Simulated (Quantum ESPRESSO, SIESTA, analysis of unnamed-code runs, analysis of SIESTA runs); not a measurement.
# K2S (Fm-3m):V_S, a ladder of methods on one cell (SIESTA), part 3 of 5

Question: at which Fermi levels does V_S in K2S (Fm-3m) change its charge, and how much of the answer depends on the basis and the mesh? The model is a cell of 54 host atoms with 1 S taken out.

SIESTA 5.4.2; SIESTA numerical-orbital DFT, PBEsol, DZP basis, PseudoDojo 0.4.1 potentials converted to PSML; charged supercells in a uniform background, point-charge correction with alignment at far sites.

So far. Step 2 (Band edges): The gap at this level is 2.10 eV.

### Step 3. Relaxing each charge state (continued)

Level of this step: SIESTA numerical-orbital DFT, PBEsol, DZP basis, PseudoDojo 0.4.1 potentials converted to PSML; relaxation of all atoms of a defect supercell at fixed charge in a uniform background (SIESTA).

The states that were run, at one point at (¼, ¼, ¼), on 1 MPI rank of Intel Xeon 6975P-C (Granite Rapids), shared host:

```
charge  moment (μB)    outcome  structures computed  largest displacement of a host atom from its site (Å)  lowest empty less highest filled level (eV)
    −1            1  converged                    5                                                   0.12                                         0.11
     0            0  converged                   10                                                   0.13                                         1.16
    +1            1  converged                    7                                                   0.24                                         0.61
```

Against the host's sites the lattice moves most at charge +1 (0.24 Å); the smallest move among the states is 0.12 Å.

### Step 4. Corrections and levels

A charged cell interacts with its images and the background. The point-charge term, screened by the static dielectric constant, takes that out, and the potential far from the defect is aligned with the host's. Chemical potentials: K (bcc) and S (S12 rings, Pnnm; not the stable S8 form), run alike.

By state, in eV; the first energy still holds the atoms taken out or put in:

```
charge  moment (μB)  energy over the host, electrons at the valence top  point-charge term  potential shift at far sites  its spread  correction
    −1            1                                             305.778              0.267                         0.116       0.063       0.150
     0            0                                             303.087              0.000                             -           -       0.000
    +1            1                                             301.411              0.267                         0.051       0.014       0.318
```

Potentials at atomic sites for charge −1, some of the atoms; distances and the model charge refer to the site on which the defect was built:

```
atom  distance from that site (Å)  potential less the host's (eV)  point-charge model (eV)
 K17                        3.297                          -0.149                    0.214
 K35                        3.315                          -0.161                    0.188
 S27                        5.244                          -0.009                   -0.024
 S15                        5.251                          -0.014                   -0.025
 K34                        6.146                           0.027                   -0.017
 K49                        6.153                           0.061                   -0.086
 K32                        6.156                           0.064                   -0.081
 K29                        6.162                           0.056                   -0.087
  S6                        7.413                           0.035                   -0.115
 K19                        8.076                           0.078                   -0.125
 S33                        9.076                           0.062                   -0.127
```

Over the charge states the far sites scatter by a standard deviation of up to 0.06 eV about the model once its mean shift is taken off, which is the uncertainty of the alignment.

Limit set by the element alone; other compounds of these elements are not counted. Chemical potentials from the elements' reference states: K 0.00 eV, S -3.03 eV. Formation energies (K-rich), with the Fermi level at the valence top and at the conduction bottom (gap 2.10 eV):

```
charge  at valence top (eV)  at conduction bottom (eV)  correction included (eV)
    +1                -0.74                       1.36                      0.32
     0                 0.62                       0.62                      0.00
    −1                 3.46                       1.36                      0.15
```

(Fermi level (eV), lowest formation energy (eV)): (0.00, -0.74), (0.19, -0.55), (0.38, -0.36), (0.57, -0.17), (0.76, 0.03), (0.96, 0.22), (1.15, 0.41), (1.34, 0.60), (1.53, 0.62), (1.72, 0.62), (1.91, 0.62), (2.10, 0.62)

Limit set by the element alone; other compounds of these elements are not counted. Chemical potentials from the elements' reference states: S 0.00 eV, K -1.52 eV. Formation energies (S-rich), with the Fermi level at the valence top and at the conduction bottom (gap 2.10 eV):

```
charge  at valence top (eV)  at conduction bottom (eV)  correction included (eV)
    +1                 2.30                       4.40                      0.32
     0                 3.65                       3.65                      0.00
    −1                 6.50                       4.39                      0.15
```

Fermi level (eV), lowest formation energy (eV) and a bar from the least value:
```
     0.00       2.30 
     0.19       2.49 ####
     0.38       2.68 ########
     0.57       2.87 #############
     0.76       3.06 #################
     0.96       3.25 #####################
     1.15       3.44 #########################
     1.34       3.63 ##############################
     1.53       3.65 ##############################
     1.72       3.65 ##############################
     1.91       3.65 ##############################
     2.10       3.65 ##############################
```

So at this level: (+1/0) at 1.36 eV (1.68 without the correction) and (0/−1) at 2.84 eV (2.69 without the correction), in a gap of 2.10 eV. (0/−1) lies outside the gap, so the charge beyond is not the lowest at any Fermi level in the gap, within the error of the correction.

### Step 5. SIESTA, PBEsol, DZP, mesh 300 Ry, energy shift 0.02 Ry, with orbitals at the vacancy, k = ¼

The orbitals' energy shift goes from 0.005 to 0.02 Ry on the same structures. A larger shift confines the orbitals more: the run is cheaper, and the tails that carry anions and vacancy electrons are cut.

Contents of defect.fdf:

```
SystemName                      K36S17
SystemLabel                     defect
NumberOfSpecies                 3
NumberOfAtoms                   54
%block ChemicalSpeciesLabel
  1   19 K
  2   16 S
  3  -16 S_ghost
%endblock ChemicalSpeciesLabel
LatticeConstant                 1.0 Ang
%block LatticeVectors
     0.000000000     7.413878000     7.413878000
    11.120817000     0.000000000    11.120817000
    11.120817000    11.120817000     0.000000000
%endblock LatticeVectors
AtomicCoordinatesFormat         Fractional
%block AtomicCoordinatesAndAtomicSpecies
     0.375404276     0.249985096     0.250242720  1
     0.123813947     0.082415033     0.083827519  1
     0.000165298    -0.000111458    -0.000004811  2
[... 1 atom line left out ...]
     0.125293605     0.082726791     0.416325572  1
[... 8 atom lines left out ...]
     0.124283877     0.417974012     0.416091417  1
[... 3 atom lines left out ...]
     0.000793579     0.332999050     0.666524636  2
[... 13 atom lines left out ...]
     0.626102089     0.082866798     0.416092586  1
[... 3 atom lines left out ...]
     0.500305710    -0.000470964     0.666563302  2
[... 8 atom lines left out ...]
     0.875087033     0.916464276     0.250072499  1
[... 8 atom lines left out ...]
     0.500000000     0.333333333     0.666666667  3
%endblock AtomicCoordinatesAndAtomicSpecies
%block kgrid.MonkhorstPack
    1   0   0  0.25
    0   1   0  0.25
    0   0   1  0.25
%endblock kgrid.MonkhorstPack
XC.Functional                   GGA
XC.Authors                      PBEsol
PAO.BasisSize                   DZP
PAO.EnergyShift                 0.02 Ry
Mesh.Cutoff                     300 Ry
NetCharge                       -1.0
Spin                            polarized
%block DM.InitSpin
     7   0.200
    13   0.200
    17   0.200
    31   0.200
    41   0.200
%endblock DM.InitSpin
Spin.Fix                        true
Spin.Total                      1.0
OccupationFunction              FD
ElectronicTemperature           0.01 eV
MaxSCFIterations                150
SCF.MustConverge                true
SCF.Mixer.Method                Pulay
SCF.Mixer.Weight                0.1
SCF.Mixer.History               10
SCF.DM.Tolerance                1.0e-4
SCF.H.Tolerance                 1.0e-3 eV
WriteForces                     true
Charge.Mulliken                 end
SaveRho                         true
SaveElectrostaticPotential      true
Charge.Hirshfeld                end
Charge.Voronoi                  end
```

On the command line:

```console
$ OMP_NUM_THREADS=1 siesta defect.fdf > defect.out
```

Output:

```text
Version         : 5.4.2

                           ***********************
                           *  WELCOME TO SIESTA  *
                           ***********************

[...]
reinit: Reading from file defect.fdf

reinit: -----------------------------------------------------------------------
reinit: System Name: K36S17
reinit: -----------------------------------------------------------------------
reinit: System Label: defect
reinit: -----------------------------------------------------------------------

[...]
initatom: Reading input for the pseudopotentials and atomic orbitals ----------
Species number:   1 Atomic number:   19 Label: K
Species number:   2 Atomic number:   16 Label: S
Species number:   3 Atomic number:  -16 Label: S_ghost (floating PAOs)

[... pseudopotential checks and orbital generation ...]

prinput: Basis input

PAO.BasisType split

%block ChemicalSpeciesLabel
    1   19 K                       # Species index, atomic number, species label
    2   16 S                       # Species index, atomic number, species label
    3  -16 S_ghost                 # Species index, atomic number, species label
%endblock ChemicalSpeciesLabel

%block PAO.Basis                 # Define Basis set
# WARNING: This information might be incomplete!
K                     4                    # Species label, number of l-shells
 n=3   0   1                         # n, l, Nzeta
   3.247
   1.000
 n=4   0   2                         # n, l, Nzeta
   9.041      7.167
   1.000      1.000
 n=3   1   1                         # n, l, Nzeta
   3.737
   1.000
 n=4   1   1                         # n, l, Nzeta
   9.041
   1.000
S                     2                    # Species label, number of l-shells
 n=3   0   2                         # n, l, Nzeta
[...]
siesta:         Exch. =   -7071.714978
siesta:         Corr. =    -621.393050
siesta:   Exch.-corr. =   -7693.108028
siesta:  Ion-electron =  -29093.667884
siesta:       Ion-ion =  -18070.386860
siesta:         Total =  -34465.424755
siesta:      Fermi_up =      -2.202413
siesta:      Fermi_dn =      -3.130801
[...]
siesta: Atomic forces (eV/Ang):
siesta:      1   -0.001563    0.009468   -0.005625
siesta:      2   -0.023559   -0.020198   -0.038075
siesta:      3   -0.000482    0.008050   -0.009955
[...]
siesta:     53    0.034439   -0.001631    0.030678
siesta:     54    0.000718   -0.002443   -0.000055
siesta: ----------------------------------------
siesta:    Tot   -0.004676    0.003804   -0.001369
[...]
siesta: Stress tensor (static) (eV/Ang**3):
siesta:     0.007517   -0.000014   -0.000017
siesta:    -0.000014    0.008095   -0.000163
siesta:    -0.000017   -0.000163    0.008104
[...]
siesta: Cell volume =       1833.786703 Ang**3
[...]
siesta: Pressure (static):
siesta:                Solid            Molecule  Units
siesta:          -0.00008610         -0.00009593  Ry/Bohr**3
siesta:          -0.00790531         -0.00880829  eV/Ang**3
siesta:         -12.66569987        -14.11244039  kBar
[...]
mulliken: Qtot =      214.000

[...]
mulliken: Qtot =      213.000

Mulliken Atomic Populations:
Atom #   charge [q] valence [e]      Sz [e]  Species
     1     0.093129    8.906871    0.013707  K
     2     0.106165    8.893835    0.020451  K
     3    -0.262083    6.262083   -0.001553  S
     4     0.060281    8.939719    0.049209  K
[...]
6    -0.259812    6.259812    0.002182  S
[...]
9    -0.255553    6.255553    0.006733  S
[...]
50    -0.258444    6.258444    0.008887  S
    51     0.104354    8.895646    0.020500  K
    52     0.094340    8.905660    0.013735  K
    53    -0.256528    6.256528    0.002613  S
    54     5.988190    0.011810    0.020652  S_ghost
 Total     5.000000                1.000000

[...]
Job completed
```

On the kept structures the largest force at this level is 0.15 eV/Å, so they are not at rest here, and a relaxation would lower the states by unlike amounts.

By state, in eV; the first energy still holds the atoms taken out or put in:

```
charge  moment (μB)  energy over the host, electrons at the valence top  point-charge term  potential shift at far sites  its spread  correction
    −1            1                                             304.360              0.267                         0.100       0.064       0.167
     0            0                                             302.023              0.000                             -           -       0.000
    +1            1                                             300.593              0.267                         0.026       0.013       0.293
```

Against the first level the gap goes from 2.10 to 1.73 eV, and the level that moves most, (0/−1), from 2.84 to 2.50 eV; counted from the conduction bottom it moves by 0.03 eV, so it follows the conduction band more closely, by this count alone (no common zero is set between the two levels of method).

### Step 6. SIESTA, PBEsol, DZP, mesh 300 Ry, energy shift 0.01 Ry, with orbitals at the vacancy, k = ¼

The orbitals' energy shift goes from 0.005 to 0.01 Ry on the same structures. A larger shift confines the orbitals more: the run is cheaper, and the tails that carry anions and vacancy electrons are cut.

Edit defect.fdf of step 5 so:

```diff
@@ -43,3 +43,3 @@
 PAO.BasisSize                   DZP
-PAO.EnergyShift                 0.02 Ry
+PAO.EnergyShift                 0.01 Ry
 Mesh.Cutoff                     300 Ry
```

Output:

```text
Version         : 5.4.2

                           ***********************
                           *  WELCOME TO SIESTA  *
                           ***********************

[...]
reinit: Reading from file defect.fdf

reinit: -----------------------------------------------------------------------
reinit: System Name: K36S17
reinit: -----------------------------------------------------------------------
reinit: System Label: defect
reinit: -----------------------------------------------------------------------

[...]
initatom: Reading input for the pseudopotentials and atomic orbitals ----------
Species number:   1 Atomic number:   19 Label: K
Species number:   2 Atomic number:   16 Label: S
Species number:   3 Atomic number:  -16 Label: S_ghost (floating PAOs)

[... pseudopotential checks and orbital generation ...]

prinput: Basis input

PAO.BasisType split

%block ChemicalSpeciesLabel
    1   19 K                       # Species index, atomic number, species label
    2   16 S                       # Species index, atomic number, species label
    3  -16 S_ghost                 # Species index, atomic number, species label
%endblock ChemicalSpeciesLabel

%block PAO.Basis                 # Define Basis set
# WARNING: This information might be incomplete!
K                     4                    # Species label, number of l-shells
 n=3   0   1                         # n, l, Nzeta
   3.483
   1.000
 n=4   0   2                         # n, l, Nzeta
  10.012      7.733
   1.000      1.000
 n=3   1   1                         # n, l, Nzeta
   4.057
   1.000
 n=4   1   1                         # n, l, Nzeta
  10.012
   1.000
S                     2                    # Species label, number of l-shells
 n=3   0   2                         # n, l, Nzeta
[...]
Res    0.011376    sqrt( Sum f_i^2 / 3N )
   Max    0.031567    constrained
[...]
Stress tensor Voigt[x,y,z,yz,xz,xy] (kbar):        5.38        5.42        5.43        0.47       -0.12       -0.16
(Free)E + p*V (eV/cell)   -34506.0825
Target enthalpy (eV/cell)   -34499.8901
[...]
siesta: Final energy (eV):
siesta:  Band Struct. =   -7758.001192
siesta:       Kinetic =   11866.457438
siesta:       Hartree =    8417.208541
siesta:         Exch. =   -7060.831785
siesta:         Corr. =    -621.311558
siesta:   Exch.-corr. =   -7682.143343
siesta:  Ion-electron =  -29266.837182
siesta:       Ion-ion =  -17834.575573
siesta:         Total =  -34499.890119
siesta:      Fermi_up =      -2.853432
siesta:      Fermi_dn =      -3.862810
[...]
siesta: Stress tensor (static) (eV/Ang**3):
siesta:     0.003361   -0.000098   -0.000077
siesta:    -0.000098    0.003384    0.000292
siesta:    -0.000077    0.000292    0.003386
[...]
siesta: Cell volume =       1833.786703 Ang**3
[...]
siesta: Pressure (static):
siesta:                Solid            Molecule  Units
siesta:          -0.00003678         -0.00004199  Ry/Bohr**3
siesta:          -0.00337683         -0.00385531  eV/Ang**3
siesta:          -5.41027896         -6.17688988  kBar
[...]
mulliken: Qtot =      214.000

[...]
mulliken: Qtot =      213.000

Mulliken Atomic Populations:
Atom #   charge [q] valence [e]      Sz [e]  Species
     1     0.242823    8.757177    0.011024  K
     2     0.275788    8.724212    0.028030  K
     3    -0.605405    6.605405   -0.003943  S
     4     0.190774    8.809226    0.045300  K
[...]
6    -0.601469    6.601469    0.000042  S
[...]
9    -0.594222    6.594222    0.004823  S
[...]
50    -0.596695    6.596695    0.007186  S
    51     0.274620    8.725380    0.027902  K
    52     0.245167    8.754833    0.011038  K
    53    -0.593423    6.593423    0.000612  S
    54     5.982775    0.017225    0.022524  S_ghost
 Total     5.000000                1.000000

[...]
Job completed
```

On the kept structures the largest force at this level is 0.06 eV/Å, so they are close to rest here too.

By state, in eV; the first energy still holds the atoms taken out or put in:

```
charge  moment (μB)  energy over the host, electrons at the valence top  point-charge term  potential shift at far sites  its spread  correction
    −1            1                                             305.402              0.267                         0.110       0.064       0.157
     0            0                                             302.782              0.000                             -           -       0.000
    +1            1                                             301.159              0.267                         0.043       0.014       0.310
```

Against the first level the gap goes from 2.10 to 2.03 eV, and the level that moves most, (0/−1), from 2.84 to 2.78 eV.

[end of part 3 of 5]

[Logs are printed without paths, hosts, clocks, repeated set-up lines and the standing remarks that a program may print on its own settings, such as how far it seeks lower states.]

[Hosts, paths, dates, database ids (printed as entryN), source tags and the programs' standing remarks are cut or masked in the printed files.]

[For some hosts the program warned that the k-mesh of the response run may be too coarse for force constants and the static dielectric constant; such warnings are not shown here.]

[Charge tables in the logs are Mulliken or Hirshfeld populations, whose sizes and signs can differ; where basis functions stand at a vacancy, SIESTA counts their charge against the missing atom's valence.]

[In relaxation paths of CP2K, step 0 can be the structure after the first move, since the trajectory file begins there, and the last row can be the final structure solved once more.]

[This study's Quantum ESPRESSO runs used version 7.5.]
